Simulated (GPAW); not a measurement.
# Optical response of FeS2 (Marcasite)

Wanted: where FeS2 (Marcasite) starts to absorb, how strongly, and its refractive index. The cell comes from an older database entry, whose edges can differ from later determinations, mostly by under a per cent.

Main program and level: GPAW 26.7.0; DFT, LDA, plane-wave PAW (GPAW data sets), scalar-relativistic, RPA, optical limit.

Most raw output is cut from this account.

The database entry behind the starting cell differs from later determinations by our own check (an axis about 0.6 % short against later determinations), so it need not match the best structure at ambient conditions.

**1. Set-up**

It takes space group Pnnm (No. 58, orthorhombic). The conventional cell has a = 4.440 Å, b = 5.390 Å, c = 3.370 Å, α = 90.00°, β = 90.00°, γ = 90.00°. Nearest to Fe lie 6 S at 2.21 to 2.24 Å. Nearest to S lie 3 Fe at 2.21 to 2.24 Å and 1 S at 2.25 Å. Farther neighbours and most contacts between anions are not listed.

Structure file:

```
Fe S
1.0
     4.44000    0.00000    0.00000
     0.00000    5.39000    0.00000
     0.00000    0.00000    3.37000
Fe S
2 4
Direct
  0.50000 0.50000 0.50000
  0.00000 0.00000 0.00000
  0.70300 0.12500 0.50000
  0.79700 0.62500 0.00000
  0.29700 0.87500 0.50000
  0.20300 0.37500 0.00000
```

**2. Ground state**

First the ground state: is it a metal or has it a gap?

This step: DFT, LDA, plane-wave PAW (GPAW data sets), scalar-relativistic, ground state (GPAW 26.7.0).

The input, gs.py:

```python
from ase import Atoms
from ase.dft.bandgap import bandgap
from gpaw import GPAW, PW, FermiDirac

atoms = Atoms(['Fe', 'Fe', 'S', 'S', 'S', 'S'],
              cell=[[4.440000000000, 0.000000000000, 0.000000000000],
                    [0.000000000000, 5.390000000000, 0.000000000000],
                    [0.000000000000, 0.000000000000, 3.370000000000]],
              scaled_positions=[[0.500000000000, 0.500000000000, 0.500000000000],
                                [0.000000000000, 0.000000000000, 0.000000000000],
                                [0.703000000000, 0.125000000000, 0.500000000000],
                                [0.797000000000, 0.625000000000, 0.000000000000],
                                [0.297000000000, 0.875000000000, 0.500000000000],
                                [0.203000000000, 0.375000000000, 0.000000000000]],
              pbc=[True, True, True])
atoms.set_initial_magnetic_moments([3.0, 3.0, 0.0, 0.0, 0.0, 0.0])
atoms.calc = GPAW(mode=PW(400), xc='LDA', kpts={'size': (5, 4, 7), 'gamma': True},
                  occupations=FermiDirac(0.05), maxiter=150, txt='gs.txt')
print('energy (eV)', atoms.get_potential_energy())
print('Fermi level (eV)', atoms.calc.get_fermi_level())
print('valence electrons', atoms.calc.get_number_of_electrons())
print('gap (eV)', bandgap(atoms.calc, output=None)[0])
print('direct gap (eV)', bandgap(atoms.calc, direct=True, output=None)[0])
print('moments', atoms.get_magnetic_moments().round(3).tolist())
atoms.calc.write('gs.gpw')
```

Run with:

```console
> OMP_NUM_THREADS=1 python gs.py
```

Elapsed: 98 s, on 1 thread of Arm Neoverse V2, shared host; peak memory 0.23 GiB.

Numbers from this step:

| Property | Result |
| --- | --- |
| energy | -43.39 eV |
| Fermi energy | 9.822 eV |
| gap on the k-mesh | 0.7231 eV |
| direct gap on the mesh | 1.017 eV |
| electrons | 40 |

There is a gap, 0.72 eV on this mesh (points off the mesh can give less), so no carriers' term is needed.

**3. Bands for the response**

The response needs many more empty bands than the density does.

This step: DFT, LDA, plane-wave PAW (GPAW data sets), scalar-relativistic, bands at fixed density (GPAW 26.7.0).

The input, nscf.py:

```python
from ase.dft.bandgap import bandgap
from gpaw import GPAW, FermiDirac

calc = GPAW('gs.gpw').fixed_density(kpts={'size': (6, 6, 8), 'gamma': True}, nbands=54, convergence={'bands': 48},
                                    occupations=FermiDirac(0.001), txt='nscf.txt')
print('gap (eV)', bandgap(calc, output=None)[0])
print('direct gap (eV)', bandgap(calc, direct=True, output=None)[0])
print('top band over the Fermi level (eV)', min(calc.get_eigenvalues(kpt=k)[47] for k in range(len(calc.get_ibz_k_points()))) - calc.get_fermi_level())
calc.write('full.gpw', mode='all')
```

Run with:

```console
> OMP_NUM_THREADS=1 python nscf.py
```

The job ended after 6.8 min (1 thread; peak memory 0.47 GiB).

Read-outs, printed or worked out from the files:

- gap on the k-mesh: 0.7529 eV
- direct gap on the mesh: 1.063 eV

**4. Dielectric function, RPA**

Transitions between filled and empty bands, summed over the zone, give the optical response, so mesh, band count and broadening shape it.

The induced potential is part of this response.

This step: DFT, LDA, plane-wave PAW (GPAW data sets), scalar-relativistic, RPA, optical limit (GPAW 26.7.0).

The input, df.py:

```python
from gpaw.response.df import DielectricFunction

df = DielectricFunction('full.gpw', frequencies={'type': 'nonlinear', 'domega0': 0.03, 'omega2': 8},
                        ecut=50,
                        eta=0.1,
                        nbands=48,
                        txt='df.txt')
for direction in ['x', 'y', 'z']:
    df.get_dielectric_function(xc='RPA', direction=direction, filename=f'df_{direction}.csv')
```

Run with:

```console
> OMP_NUM_THREADS=1 python df.py
```

The job ended after 39 s (1 thread; peak memory 0.33 GiB).

Numbers from this step:

| Property | Result |
| --- | --- |
| electronic dielectric constant ε∞, mean over x, y and z (by symmetry where fewer were run) | 20.11 |

Some rows of df_x.csv (energy; Re and Im without local fields; Re and Im with them):

```text
0.000000, 22.567423, 0.000000, 21.593622, 0.000000
0.366838, 23.161560, 0.351919, 22.173906, 0.343487
0.747880, 25.671554, 1.220716, 24.619658, 1.186295
1.143969, 29.866591, 10.637090, 28.776273, 10.224386
1.556014, 22.188164, 8.604483, 21.261117, 8.444909
1.984998, 23.132887, 15.666343, 22.388966, 15.351062
2.431988, 19.182938, 22.196253, 18.880122, 21.863691
2.898142, 8.360113, 22.213241, 7.894338, 22.729746
3.384719, 3.834970, 16.445262, 2.512694, 16.956186
3.893091, 1.201609, 14.858743, -0.153787, 15.360988
4.424758, 2.513405, 11.372856, 0.128398, 11.372136
4.981356, 2.916496, 9.746688, 1.126828, 8.776346
5.564682, 0.925832, 9.804759, -0.196948, 8.641875
6.176709, 0.905458, 7.571655, -0.216090, 6.706037
6.819608, 0.503582, 7.059341, -0.364641, 6.564423
7.495775, 2.016006, 5.493535, 0.617131, 5.220876
8.207861, 2.903940, 5.662999, 0.624370, 4.727705
8.958808, 3.860847, 6.817677, 1.359968, 5.003504
9.751884, 5.380061, 4.969959, 1.408792, 3.802171
10.590737, 6.736007, 16.353762, 1.944686, 4.517557
11.479449, -7.524794, 15.447960, 1.492776, 5.084613
12.422601, -5.895917, 3.892758, 0.721959, 6.965383
```

The Im ε has structure finer than the step of the table below, so its rows give means over 0.5 eV, whole bins alone (the curve runs from 0 to 12.9 eV). Peaks (eV: height): E ∥ x 1.25: 14.0, 2.59: 25.8, 12.42: 6.97; E ∥ y 2.74: 27.9, 12.59: 7.68; E ∥ z 2.28: 20.0, 12.42: 8.29.

Sum at mesh points, not converged in k; values under the direct gap are tails of Lorentzian lines. Table of Im ε by photon energy; means over each step:

```
photon energy (eV)  E ∥ x  E ∥ y  E ∥ z
               0.5  0.583  0.398  0.438
               1.0   5.91   2.90   4.03
               1.5   10.9   7.50   8.29
               2.0   16.0   17.7   15.3
               2.5   22.9   25.6   17.9
               3.0   21.0   22.3   17.2
               3.5   16.5   16.1   14.4
               4.0   13.8   13.7   14.0
               4.5   10.7   10.2   8.22
               5.0   8.99   9.54   6.05
               5.5   8.83   7.92   5.82
               6.0   7.62   6.55   5.44
               6.5   6.82   5.27   5.01
               7.0   5.95   4.37   4.40
               7.5   5.23   4.06   4.76
               8.0   4.89   3.87   4.69
               8.5   4.29   4.21   4.16
               9.0   4.58   5.57   4.16
               9.5   4.15   5.44   5.66
              10.0   4.27   5.81   5.85
              10.5   4.42   6.00   6.38
              11.0   4.88   5.41   6.18
              11.5   5.20   4.69   5.61
              12.0   5.69   5.04   6.15
              12.5   6.71   7.09   7.49
```

The reflectivity at normal incidence has structure finer than the step of the table below, so its rows give means over 0.5 eV, whole bins alone (the curve runs from 0 to 12.9 eV). Peaks (eV: height): E ∥ x 1.18: 48.8, 2.59: 53.1, 5.37: 41.1, 9.02: 27.2; E ∥ y 2.82: 55.4, 10.38: 32.5; E ∥ z 2.21: 48.9, 4.16: 50.6, 7.85: 25.0, 10.88: 31.9, 12.67: 45.0.

Sum at mesh points, not converged in k. The reflectivity at normal incidence by photon energy; means over each step:

```
photon energy (eV)  E ∥ x (%)  E ∥ y (%)  E ∥ z (%)
               0.5       42.8       41.4       39.7
               1.0       47.0       44.3       43.2
               1.5       45.3       46.1       43.0
               2.0       48.1       50.7       47.4
               2.5       51.4       53.0       46.7
               3.0       50.9       53.1       46.7
               3.5       48.0       48.6       44.4
               4.0       47.4       47.8       47.9
               4.5       43.4       43.1       42.8
               5.0       38.2       42.1       32.6
               5.5       39.7       40.5       28.6
               6.0       37.9       37.8       27.3
               6.5       35.2       33.1       25.8
               7.0       34.7       27.7       22.2
               7.5       30.1       22.8       23.1
               8.0       29.0       20.3       23.4
               8.5       25.8       20.9       21.0
               9.0       25.0       26.2       20.7
               9.5       23.5       26.9       26.0
              10.0       22.6       27.5       27.1
              10.5       22.9       31.5       29.3
              11.0       24.7       30.6       30.8
              11.5       26.5       27.3       29.3
              12.0       28.1       26.2       29.4
              12.5       34.9       35.9       41.1
```

The Im ε, E ∥ x has structure finer than the step of the table below, so its rows give means over 0.5 eV, whole bins alone (the curve runs from 0 to 12.9 eV). Peaks (eV: height): without local fields 1.25: 14.4, 2.59: 25.6, 11.18: 21.3; with local fields 1.25: 14.0, 2.59: 25.8, 12.42: 6.97.

Sum at mesh points, not converged in k; values under the direct gap are tails of Lorentzian lines. Im ε, E ∥ x against photon energy; means over each step:

```
photon energy (eV)  without local fields  with local fields
               0.5                 0.599              0.583
               1.0                  6.13               5.91
               1.5                  11.1               10.9
               2.0                  16.3               16.0
               2.5                  23.0               22.9
               3.0                  20.4               21.0
               3.5                  16.0               16.5
               4.0                  13.3               13.8
               4.5                  10.9               10.7
               5.0                  9.98               8.99
               5.5                  9.95               8.83
               6.0                  8.55               7.62
               6.5                  7.71               6.82
               7.0                  6.36               5.95
               7.5                  5.57               5.23
               8.0                  5.45               4.89
               8.5                  5.26               4.29
               9.0                  6.00               4.58
               9.5                  5.30               4.15
              10.0                  6.31               4.27
              10.5                  13.6               4.42
              11.0                  17.8               4.88
              11.5                  15.7               5.20
              12.0                  8.06               5.69
              12.5                  4.15               6.71
```

The loss function −Im 1/ε at q → 0 has structure finer than the step of the table below, so its rows give means over 0.5 eV, whole bins alone (the curve runs from 0 to 12.9 eV). Peaks (eV: height): E ∥ x 8.64: 0.259, 9.68: 0.235; E ∥ y 7.27: 0.248, 7.67: 0.241, 9.68: 0.179, 11.56: 0.215; E ∥ z 5.17: 0.184, 6.82: 0.200, 8.45: 0.196, 11.71: 0.178.

Sum at mesh points, not converged in k; values under the direct gap are tails of Lorentzian lines. Table of loss function −Im 1/ε at q → 0 by energy loss; means over each step:

```
energy loss (eV)    E ∥ x    E ∥ y    E ∥ z
             0.5  0.00108   8.6e-4  0.00113
             1.0  0.00687  0.00453  0.00715
             1.5   0.0178   0.0103   0.0168
             2.0   0.0212   0.0172   0.0224
             2.5   0.0290   0.0283   0.0396
             3.0   0.0445   0.0448   0.0511
             3.5   0.0593   0.0618   0.0652
             4.0   0.0735   0.0731   0.0698
             4.5   0.0940   0.0974    0.120
             5.0    0.110    0.105    0.165
             5.5    0.114    0.125    0.160
             6.0    0.132    0.151    0.169
             6.5    0.147    0.189    0.183
             7.0    0.169    0.228    0.184
             7.5    0.190    0.228    0.160
             8.0    0.204    0.209    0.176
             8.5    0.228    0.169    0.179
             9.0    0.204    0.145    0.153
             9.5    0.225    0.167    0.123
            10.0    0.205    0.151    0.143
            10.5    0.195    0.165    0.139
            11.0    0.181    0.184    0.157
            11.5    0.177    0.209    0.173
            12.0    0.163    0.185    0.153
            12.5    0.147    0.136    0.127
```

At chosen wavelengths:

```
wavelength (nm)   n x    k x  R (%) x   1/α x   n y    k y  R (%) y   1/α y
           1550  5.03  0.145     44.7  847 nm  4.78  0.095     42.8  1.3 µm
            800  4.68  0.911     43.5   70 nm  5.14  0.647     46.1   98 nm
            633  4.97  1.504     47.5   33 nm  5.46  1.577     50.6   32 nm
            532  4.89  2.066     49.8   20 nm  5.10  2.540     53.3   17 nm
            405  3.53  2.856     50.8   11 nm  3.31  3.002     52.0   11 nm
            365  3.13  2.693     48.5   11 nm  2.98  2.826     50.0   10 nm
            193  1.90  1.786     34.5  8.6 nm  1.63  1.714     33.9  9.0 nm
```

Below the direct gap, k and the depth come from the tails of the Lorentzian lines, not from transitions.

Rows near the edge hang on the gap, which this functional as a rule makes too small, and phonon-assisted absorption is left out.

**5. Summary of results**

```json
{
 "electronic dielectric constant ε∞, mean over x, y and z (by symmetry where fewer were run) (RPA)": "20.1"
}
```

In words: At this level (LDA, RPA) FeS2 has a mean ε∞ = 20.1 and n = 5.03 at 1550 nm (E ∥ x). On the mesh the gap is 0.75 eV and the least direct gap 1.06 eV, so on this mesh the band edges lie at different points. Local fields change the static value along x from 22.57 to 21.59 (-4 %). The static values by axis are 21.59 (x), 20.30 (y), 18.44 (z). Excitons and phonon-assisted transitions are missing; LDA gaps are as a rule too small, which pulls the onset down and ε∞ up. The magnetic state comes from one start and need not be the lowest. The curves end at 13 eV, about where the summed bands run out. In this version of GPAW the matrix elements of the optical limit are incomplete, which can lower ε − 1 by up to a tenth where first-row anions or d states rule, and shift it by more in d metals. The sum runs over mesh points 0.24 Å⁻¹ apart with no interpolation, so peaks are partly noise of the mesh; over so small a direct gap single mesh points weigh heavily, so ε∞, n and their changes from run to run can be far off.

[Machine, clock and banner lines and Python warnings are left out of the logs.]

[Logs are printed without paths, hosts, clocks, repeated set-up lines and the standing remarks that a program may print on its own settings, such as how far it seeks lower states.]

[Hosts, paths, dates, database ids (printed as entryN), source tags and the programs' standing remarks are cut or masked in the printed files.]
